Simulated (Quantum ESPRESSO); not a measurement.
**CeAg: energy against a fixed spin moment**

Wanted: E(M) for CeAg from a parallel start.

Calculated with Quantum ESPRESSO 7.5; PBE; plane waves with SSSP 1.3 efficiency PBE potentials, no spin-orbit coupling.

**1. Set-up**

It takes space group P4/mmm (No. 123, tetragonal). Conventional cell: a = 3.739 Å, b = 3.739 Å, c = 3.811 Å, α = 90.00°, β = 90.00°, γ = 90.00°. Ce has 8 Ag at 3.26 Å nearest. Nearest to Ag lie 8 Ce at 3.26 Å. Farther neighbours are not listed.

The cell comes from the Crystallography Open Database.

**2. No moment imposed**

ASE passes magmoms on as starting_magnetization. pw.x reads values of 1 or more as Bohr magnetons; where all are smaller, it reads them as fractions of the valence charge.

The input, pw.py:

```python
from ase import Atoms
from ase.calculators.espresso import Espresso, EspressoProfile

atoms = Atoms(['Ce', 'Ag'],
    cell=[[3.739, 0.0, 0.0],
         [0.0, 3.739, 0.0],
         [0.0, 0.0, 3.811]],
    scaled_positions=[[0.5, 0.5, 0.5],
         [0.0, 0.0, 0.0]],
    pbc=True,
    magmoms=[1.0, 0.0])
input_data = {
    'control': {'calculation': 'scf', 'prefix': 'pwscf', 'outdir': './tmp', 'disk_io': 'nowf'},
    'system': {'ecutwfc': 60.0, 'ecutrho': 400.0, 'nbnd': 23, 'occupations': 'smearing', 'smearing': 'fd', 'degauss': 0.00999582, 'nspin': 2},
    'electrons': {'conv_thr': 4e-09, 'electron_maxstep': 150, 'mixing_beta': 0.3},
}
atoms.calc = Espresso(
    profile=EspressoProfile(command='mpirun -n 2 pw.x -nk 2', pseudo_dir='pseudo'),
    pseudopotentials={'Ce': 'Ce.paw.z_12.atompaw.wentzcovitch.v1.2.upf', 'Ag': 'Ag_ONCV_PBE-1.0.oncvpsp.upf'},
    input_data=input_data,
    kpts=(8, 8, 8),
    koffset=(0, 0, 0))
atoms.get_potential_energy()
energy = atoms.calc.results['free_energy']
print(f'free energy: {energy:.6f} eV')
print('site moments (muB):', atoms.get_magnetic_moments().round(3))
```

Started as:

```
$ OMP_NUM_THREADS=1 python3 pw.py > pw.log
```

Output:

```text
free energy: -10468.148634 eV
site moments (muB): [0.989 0.022]

--- espresso.pwo ---
Program PWSCF v.7.5 starts

Warning: card &CELL ignored
Warning: card &FCP ignored
Warning: card &RISM ignored

     file Ce.paw.z_12.atompaw.wentzcovitch.v1.2.upf: wavefunction(s)  6S 0P 5D 0D 4F 0F renormalized
     Message from routine setup:
     using ibrav=0 with symmetry is DISCOURAGED, use correct ibrav instead

     K-points division:     npool     =       2
     Subspace diagonalization in iterative solution of the eigenvalue problem:

     G-vector sticks info
     --------------------
     sticks:   dense  smooth     PW     G-vecs:    dense   smooth      PW
     Sum        1597     949    293                48537    22551    3775

     Using Slab Decomposition

     bravais-lattice index     =            0
     lattice parameter (alat)  =       7.0657  a.u.
     unit-cell volume          =     359.5394 (a.u.)^3
     number of atoms/cell      =            2
     number of atomic types    =            2
     number of electrons       =        31.00
     number of Kohn-Sham states=           23
     kinetic-energy cutoff     =      60.0000  Ry
     charge density cutoff     =     400.0000  Ry
     scf convergence threshold =      4.0E-09
     mixing beta               =       0.3000
     number of iterations used =            8  plain     mixing
     Exchange-correlation= PBE
                           (   1   4   3   4   0   0   0)

     celldm(1)=   7.065686  celldm(2)=   0.000000  celldm(3)=   0.000000
     celldm(4)=   0.000000  celldm(5)=   0.000000  celldm(6)=   0.000000

     crystal axes: (cart. coord. in units of alat)
               a(1) = (   1.000000   0.000000   0.000000 )
               a(2) = (   0.000000   1.000000   0.000000 )
               a(3) = (   0.000000   0.000000   1.019256 )

     reciprocal axes: (cart. coord. in units 2 pi/alat)
               b(1) = (  1.000000  0.000000  0.000000 )
               b(2) = (  0.000000  1.000000  0.000000 )
               b(3) = (  0.000000  0.000000  0.981107 )

     PseudoPot. # 1 for Ce read from file:
     Ce.paw.z_12.atompaw.wentzcovitch.v1.2.upf
     Pseudo is Projector augmented-wave + core cor, Zval = 12.0
     Generated using ATOMPAW code
     Shape of augmentation charge: BESSEL
     Using radial grid of 1102 points,  8 beta functions with:
                l(1) =   0
                l(2) =   0
                l(3) =   1
                l(4) =   1
                l(5) =   2
                l(6) =   2
                l(7) =   3
                l(8) =   3
     Q(r) pseudized with 0 coefficients

     PseudoPot. # 2 for Ag read from file:
     Ag_ONCV_PBE-1.0.oncvpsp.upf
     Pseudo is Norm-conserving, Zval = 19.0
     Generated using ONCVPSP code by D. R. Hamann
     Using radial grid of 1398 points,  6 beta functions with:
                l(1) =   0
                l(2) =   0
                l(3) =   1
                l(4) =   1
                l(5) =   2
                l(6) =   2

     atomic species   valence    mass     pseudopotential
     Ce               12.00   140.11600     Ce( 1.00)
     Ag               19.00   107.86820     Ag( 1.00)

     Starting magnetic structure
     atomic species   magnetization
     Ce              0.083
     Ag              0.000

     16 Sym. Ops., with inversion, found

   Cartesian axes

     site n.     atom                  positions (alat units)
         1        Ce     tau(   1) = (   0.5000000   0.5000000   0.5096282  )
         2        Ag     tau(   2) = (   0.0000000   0.0000000   0.0000000  )

     number of k points=    75  Fermi-Dirac smearing, width (Ry)=  0.0100
                       cart. coord. in units 2pi/alat
        k(    1) = (   0.0000000   0.0000000   0.0000000), wk =   0.0019531
        k(    2) = (   0.0000000   0.0000000   0.1226384), wk =   0.0039062
        k(    3) = (   0.0000000   0.0000000   0.2452768), wk =   0.0039062
        k(    4) = (   0.0000000   0.0000000   0.3679152), wk =   0.0039062
        k(    5) = (   0.0000000   0.0000000  -0.4905537), wk =   0.0019531
        [... 70 further k-points ...]

     Dense  grid:    48537 G-vectors     FFT dimensions: (  45,  45,  45)

     Smooth grid:    22551 G-vectors     FFT dimensions: (  36,  36,  36)

     Generating pointlists ...
     new r_m :   0.3595 (alat units)  2.5404 (a.u.) for type    1
     new r_m :   0.3595 (alat units)  2.5404 (a.u.) for type    2

     Initial potential from superposition of free atoms

     starting charge      30.9927, renormalised to      31.0000
     Starting wfcs are   42 randomized atomic wfcs
     Checking if some PAW data can be deallocated...

     Self-consistent Calculation

     iteration #  1     ecut=    60.00 Ry     beta= 0.30
     Davidson diagonalization with overlap
     ethr =  1.00E-02,  avg # of iterations =  2.0

     Threshold (ethr) on eigenvalues was too large:
     Diagonalizing with lowered threshold

     Davidson diagonalization with overlap
     ethr =  7.27E-04,  avg # of iterations =  3.4

     total energy              =    -769.31671400 Ry
     estimated scf accuracy    <       0.16877884 Ry

     total magnetization       =     1.62 Bohr mag/cell
     absolute magnetization    =     1.62 Bohr mag/cell

     iteration #  2     ecut=    60.00 Ry     beta= 0.30
     Davidson diagonalization with overlap
     ethr =  5.44E-04,  avg # of iterations =  6.5

     total energy              =    -769.37073582 Ry
     estimated scf accuracy    <       0.64052139 Ry

     total magnetization       =     0.39 Bohr mag/cell
     absolute magnetization    =     0.40 Bohr mag/cell

     iteration #  3     ecut=    60.00 Ry     beta= 0.30
     Davidson diagonalization with overlap
     ethr =  5.44E-04,  avg # of iterations =  2.6

     total energy              =    -769.37778736 Ry
     estimated scf accuracy    <       0.09089850 Ry

     total magnetization       =     0.89 Bohr mag/cell
     absolute magnetization    =     0.90 Bohr mag/cell

     [... further iterations left out ...]

     iteration # 16     ecut=    60.00 Ry     beta= 0.30
     Davidson diagonalization with overlap
     ethr =  1.68E-09,  avg # of iterations =  2.9

     negative rho (up, down):  0.000E+00 1.088E-03

     total energy              =    -769.39480052 Ry
     estimated scf accuracy    <       0.00000018 Ry

     total magnetization       =     1.17 Bohr mag/cell
     absolute magnetization    =     1.17 Bohr mag/cell

     iteration # 17     ecut=    60.00 Ry     beta= 0.30
     Davidson diagonalization with overlap
     ethr =  5.93E-10,  avg # of iterations =  3.4

     negative rho (up, down):  0.000E+00 1.091E-03

     total energy              =    -769.39480062 Ry
     estimated scf accuracy    <       0.00000002 Ry

     total magnetization       =     1.17 Bohr mag/cell
     absolute magnetization    =     1.17 Bohr mag/cell

     iteration # 18     ecut=    60.00 Ry     beta= 0.30
     Davidson diagonalization with overlap
     ethr =  5.32E-11,  avg # of iterations =  6.5

     negative rho (up, down):  0.000E+00 1.097E-03

     total energy              =    -769.39480071 Ry
     estimated scf accuracy    <       0.00000001 Ry

     total magnetization       =     1.17 Bohr mag/cell
     absolute magnetization    =     1.17 Bohr mag/cell

     iteration # 19     ecut=    60.00 Ry     beta= 0.30
     Davidson diagonalization with overlap
     ethr =  4.66E-11,  avg # of iterations =  4.1

     negative rho (up, down):  0.000E+00 1.096E-03

     Magnetic moment per site  (integrated on atomic sphere of radius R)
     atom   1 (R=0.360)  charge=  9.6232  magn=  0.9890
     atom   2 (R=0.360)  charge= 18.4323  magn=  0.0225

     End of self-consistent calculation

     Number of k-points >= 100: set verbosity='high' to print the bands.

     the Fermi energy is    13.6389 ev

!    total energy              =    -769.39480076 Ry
     estimated scf accuracy    <          3.8E-09 Ry
     smearing contrib. (-TS)   =      -0.03156758 Ry
     internal energy E=F+TS    =    -769.36323318 Ry

     The total energy is F=E-TS. E is the sum of the following terms:
     one-electron contribution =    -170.01135482 Ry
     hartree contribution      =      99.27568730 Ry
     xc contribution           =     -40.79859590 Ry
     ewald contribution        =    -252.92558805 Ry
     one-center paw contrib.   =    -404.90338171 Ry

     total magnetization       =     1.17 Bohr mag/cell
     absolute magnetization    =     1.18 Bohr mag/cell

     convergence has been achieved in  19 iterations

=------------------------------------------------------------------------------=
   JOB DONE.
=------------------------------------------------------------------------------=
```

Run time: 2.6 min. Hardware: 2 MPI ranks of Arm Neoverse V2, shared host; peak memory 0.8 GiB.

Spin moment in the atom's sphere by atom:

```csv
atom,spin moment in the atom's sphere (μB)
Ce1,0.989
Ag2,0.022
```

Numbers from this step:

```yaml
smearing_term_ts: 0.4295 eV
magnetization: 1.172 μB
absolute_magnetization: 1.175 μB
final_state: ferromagnetic
```

**3. Moment fixed at 0 μB**

The two spin channels are filled to separate Fermi energies, so that the total moment meets the target. Half of the up one less the down one is the slope dE/dM.

pw.py, as its differences from that of step 2:

```diff
@@ -10,6 +10,6 @@
     pbc=True,
-    magmoms=[1.0, 0.0])
+    magmoms=[0.05, 0.0])
 input_data = {
     'control': {'calculation': 'scf', 'prefix': 'pwscf', 'outdir': './tmp', 'disk_io': 'nowf'},
-    'system': {'ecutwfc': 60.0, 'ecutrho': 400.0, 'nbnd': 23, 'occupations': 'smearing', 'smearing': 'fd', 'degauss': 0.00999582, 'nspin': 2},
+    'system': {'ecutwfc': 60.0, 'ecutrho': 400.0, 'nbnd': 23, 'occupations': 'smearing', 'smearing': 'fd', 'degauss': 0.00999582, 'nspin': 2, 'tot_magnetization': 0.0},
     'electrons': {'conv_thr': 4e-09, 'electron_maxstep': 150, 'mixing_beta': 0.3},
```

The input, espresso.pwi:

```
&CONTROL
   calculation      = 'scf'
   outdir           = './tmp'
   prefix           = 'pwscf'
   disk_io          = 'nowf'
   pseudo_dir       = 'pseudo'
/
&SYSTEM
   nbnd             = 23
   tot_magnetization = 0.0
   ecutwfc          = 60.0
   ecutrho          = 400.0
   occupations      = 'smearing'
   degauss          = 0.00999582
   smearing         = 'fd'
   nspin            = 2
   starting_magnetization(1) = 0.05
   starting_magnetization(2) = 0.0
   ntyp             = 2
   nat              = 2
   ibrav            = 0
/
&ELECTRONS
   electron_maxstep = 150
   conv_thr         = 4e-09
   mixing_beta      = 0.3
/
&IONS
/
&CELL
/
&FCP
/
&RISM
/
ATOMIC_SPECIES
Ce  140.116 Ce.paw.z_12.atompaw.wentzcovitch.v1.2.upf
Ag  107.8682 Ag_ONCV_PBE-1.0.oncvpsp.upf

K_POINTS automatic
8 8 8  0 0 0

CELL_PARAMETERS angstrom
3.73900000000000 0.00000000000000 0.00000000000000
0.00000000000000 3.73900000000000 0.00000000000000
0.00000000000000 0.00000000000000 3.81100000000000

ATOMIC_POSITIONS angstrom
Ce  1.8695000000 1.8695000000 1.9055000000  
Ag  0.0000000000 0.0000000000 0.0000000000
```

Started as:

```
$ OMP_NUM_THREADS=1 python3 pw.py > pw.log
```

Output:

```text
     [... lines left out ...]
free energy: -10468.109744 eV
site moments (muB): [-0.  0.]
--- espresso.pwo ---
Program PWSCF v.7.5 starts
     [... lines left out ...]
     number of atoms/cell      =            2
     [... lines left out ...]
     number of electrons       =        31.00 (up:  15.50, down:  15.50)
     number of Kohn-Sham states=           23
     kinetic-energy cutoff     =      60.0000  Ry
     charge density cutoff     =     400.0000  Ry
     scf convergence threshold =      4.0E-09
     [... lines left out ...]
     16 Sym. Ops., with inversion, found
     [... lines left out ...]
     number of k points=    75  Fermi-Dirac smearing, width (Ry)=  0.0100
     [... lines left out ...]
     iteration # 20     ecut=    60.00 Ry     beta= 0.30
     [... lines left out ...]
     Magnetic moment per site  (integrated on atomic sphere of radius R)
     atom   1 (R=0.360)  charge=  9.6132  magn= -0.0000
     atom   2 (R=0.360)  charge= 18.4336  magn=  0.0000
     [... lines left out ...]
     the spin up/dw Fermi energies are    13.6563   13.6563 ev
!    total energy              =    -769.39194242 Ry
     estimated scf accuracy    <          6.3E-10 Ry
     smearing contrib. (-TS)   =      -0.03491103 Ry
     [... lines left out ...]
     total magnetization       =    -0.00 Bohr mag/cell
     absolute magnetization    =     0.00 Bohr mag/cell
     convergence has been achieved in  20 iterations
```

The job ended after 2.8 min (2 MPI ranks; peak memory 0.8 GiB; 5.7 min of CPU time).

This step gave:

```yaml
magnetization: 0 μB
absolute_magnetization: 0 μB
half_the_difference_of_the_two_fermi_energies: 0 meV
largest_moment: 0 μB
```

**4. Moment fixed at 0.295 μB**

pw.py, as its differences from that of step 3:

```diff
@@ -10,6 +10,6 @@
     pbc=True,
-    magmoms=[0.05, 0.0])
+    magmoms=[0.295, 0.0])
 input_data = {
     'control': {'calculation': 'scf', 'prefix': 'pwscf', 'outdir': './tmp', 'disk_io': 'nowf'},
-    'system': {'ecutwfc': 60.0, 'ecutrho': 400.0, 'nbnd': 23, 'occupations': 'smearing', 'smearing': 'fd', 'degauss': 0.00999582, 'nspin': 2, 'tot_magnetization': 0.0},
+    'system': {'ecutwfc': 60.0, 'ecutrho': 400.0, 'nbnd': 24, 'occupations': 'smearing', 'smearing': 'fd', 'degauss': 0.00999582, 'nspin': 2, 'tot_magnetization': 0.295},
     'electrons': {'conv_thr': 4e-09, 'electron_maxstep': 150, 'mixing_beta': 0.3},
```

Started as:

```
$ OMP_NUM_THREADS=1 python3 pw.py > pw.log
```

Output:

```text
     [... lines left out ...]
free energy: -10468.115226 eV
site moments (muB): [ 0.317 -0.01 ]
--- espresso.pwo ---
Program PWSCF v.7.5 starts
     [... lines left out ...]
     number of atoms/cell      =            2
     [... lines left out ...]
     number of electrons       =        31.00 (up:  15.65, down:  15.35)
     number of Kohn-Sham states=           24
     kinetic-energy cutoff     =      60.0000  Ry
     charge density cutoff     =     400.0000  Ry
     scf convergence threshold =      4.0E-09
     [... lines left out ...]
     16 Sym. Ops., with inversion, found
     [... lines left out ...]
     number of k points=    75  Fermi-Dirac smearing, width (Ry)=  0.0100
     [... lines left out ...]
     iteration # 15     ecut=    60.00 Ry     beta= 0.30
     [... lines left out ...]
     Magnetic moment per site  (integrated on atomic sphere of radius R)
     atom   1 (R=0.360)  charge=  9.6137  magn=  0.3171
     atom   2 (R=0.360)  charge= 18.4337  magn= -0.0101
     [... lines left out ...]
     the spin up/dw Fermi energies are    13.6219   13.6921 ev
!    total energy              =    -769.39234532 Ry
     estimated scf accuracy    <          8.7E-10 Ry
     smearing contrib. (-TS)   =      -0.03445047 Ry
     [... lines left out ...]
     total magnetization       =     0.30 Bohr mag/cell
     absolute magnetization    =     0.34 Bohr mag/cell
     convergence has been achieved in  15 iterations
```

The job ended after 2.1 min (2 MPI ranks; peak memory 0.81 GiB).

Spin moment in the atom's sphere by atom:

```
atom  spin moment in the atom's sphere (μB)
 Ce1                                  0.317
 Ag2                                 -0.010
```

This step gave:

* magnetization: 0.295 μB
* absolute magnetization: 0.34 μB
* half the difference of the two Fermi energies: -35.1 meV

**5. Moment fixed at 0.591 μB**

pw.py, as its differences from that of step 4:

```diff
@@ -10,6 +10,6 @@
     pbc=True,
-    magmoms=[0.295, 0.0])
+    magmoms=[0.591, 0.0])
 input_data = {
     'control': {'calculation': 'scf', 'prefix': 'pwscf', 'outdir': './tmp', 'disk_io': 'nowf'},
-    'system': {'ecutwfc': 60.0, 'ecutrho': 400.0, 'nbnd': 24, 'occupations': 'smearing', 'smearing': 'fd', 'degauss': 0.00999582, 'nspin': 2, 'tot_magnetization': 0.295},
+    'system': {'ecutwfc': 60.0, 'ecutrho': 400.0, 'nbnd': 24, 'occupations': 'smearing', 'smearing': 'fd', 'degauss': 0.00999582, 'nspin': 2, 'tot_magnetization': 0.591},
     'electrons': {'conv_thr': 4e-09, 'electron_maxstep': 150, 'mixing_beta': 0.3},
```

Started as:

```
$ OMP_NUM_THREADS=1 python3 pw.py > pw.log
```

Output:

```text
     [... lines left out ...]
free energy: -10468.128538 eV
site moments (muB): [ 0.592 -0.011]
--- espresso.pwo ---
Program PWSCF v.7.5 starts
     [... lines left out ...]
     number of atoms/cell      =            2
     [... lines left out ...]
     number of electrons       =        31.00 (up:  15.80, down:  15.20)
     number of Kohn-Sham states=           24
     kinetic-energy cutoff     =      60.0000  Ry
     charge density cutoff     =     400.0000  Ry
     scf convergence threshold =      4.0E-09
     [... lines left out ...]
     16 Sym. Ops., with inversion, found
     [... lines left out ...]
     number of k points=    75  Fermi-Dirac smearing, width (Ry)=  0.0100
     [... lines left out ...]
     iteration # 17     ecut=    60.00 Ry     beta= 0.30
     [... lines left out ...]
     Magnetic moment per site  (integrated on atomic sphere of radius R)
     atom   1 (R=0.360)  charge=  9.6150  magn=  0.5921
     atom   2 (R=0.360)  charge= 18.4339  magn= -0.0108
     [... lines left out ...]
     the spin up/dw Fermi energies are    13.6085   13.7095 ev
!    total energy              =    -769.39332376 Ry
     estimated scf accuracy    <          2.1E-09 Ry
     smearing contrib. (-TS)   =      -0.03340339 Ry
     [... lines left out ...]
     total magnetization       =     0.59 Bohr mag/cell
     absolute magnetization    =     0.62 Bohr mag/cell
     convergence has been achieved in  17 iterations
```

Wall time 2.5 min (2 MPI ranks); peak memory 0.8 GiB.

This step gave:

```
magnetization                                 : 0.591 μB
absolute magnetization                        : 0.622 μB
half the difference of the two Fermi energies : -50.5 meV
largest moment                                : 0.5921 μB
```

**6. All moments**

The runs not shown differ in the target, the start and the number of states alone. The point at 1.17 μB is the free run, entered with slope zero.

Energy over the lowest against total spin moment:

```csv
total spin moment (μB a cell),energy over the lowest (meV a cell)
0.000,38.9
0.295,33.4
0.591,20.1
0.886,6.21
1.172,0
1.181,0.00280
1.477,9.34
1.772,38.0
```

Table of dE/dM by total spin moment:

| total spin moment (μB a cell) | dE/dM (meV/μB) |
| --- | --- |
| 0.000 | 0.0258 |
| 0.295 | -35.1 |
| 0.591 | -50.5 |
| 0.886 | -38.9 |
| 1.172 | 0 |
| 1.181 | 1.66 |
| 1.477 | 63.5 |
| 1.772 | 131 |

The largest site moment by total spin moment:

```csv
total spin moment (μB a cell),largest site moment (μB)
0.000,4.8e-5
0.295,0.317
0.591,0.592
0.886,0.814
1.172,0.989
1.181,0.994
1.477,1.14
1.772,1.27
```

**7. Summary of results**

| Quantity | Value |
| --- | --- |
| moment of the free run | 1.17 μB a cell |
| energy at zero total moment | 38.9 meV a cell over the lowest |
| ΔE/ΔM² from the lowest point to 1.48 and to 0.89 μB | 100 and 76 meV/μB² |

At zero total moment the site moments vanish, so the 39 meV a cell is the energy of forming them. The points show one minimum alone. The cell holds one seeded atom, so opposed orders, which may lie lower, cannot form in it. Open 4f shells have many stationary orbital fillings, so the state need not be the lowest, and spin-only moments miss the orbital part. Without a U the 4f states are treated as itinerant, which they seldom are. Energies are free energies at an electronic temperature of 1580 K, which lowers moments and differences where the moments are itinerant.

[Logs and program files are shortened in this print: banners, set-up blocks, solver, clock and traceback lines can be left out without a mark of their own.]

[Logs are printed without paths, hosts, clocks, repeated set-up lines and the standing remarks that a program may print on its own settings, such as how far it seeks lower states.]

[Hosts, paths, dates, database ids (printed as entryN), source tags and the programs' standing remarks are cut or masked in the printed files.]

[Where a cell is said to come from a database of computed structures, the database is the Materials Project.]
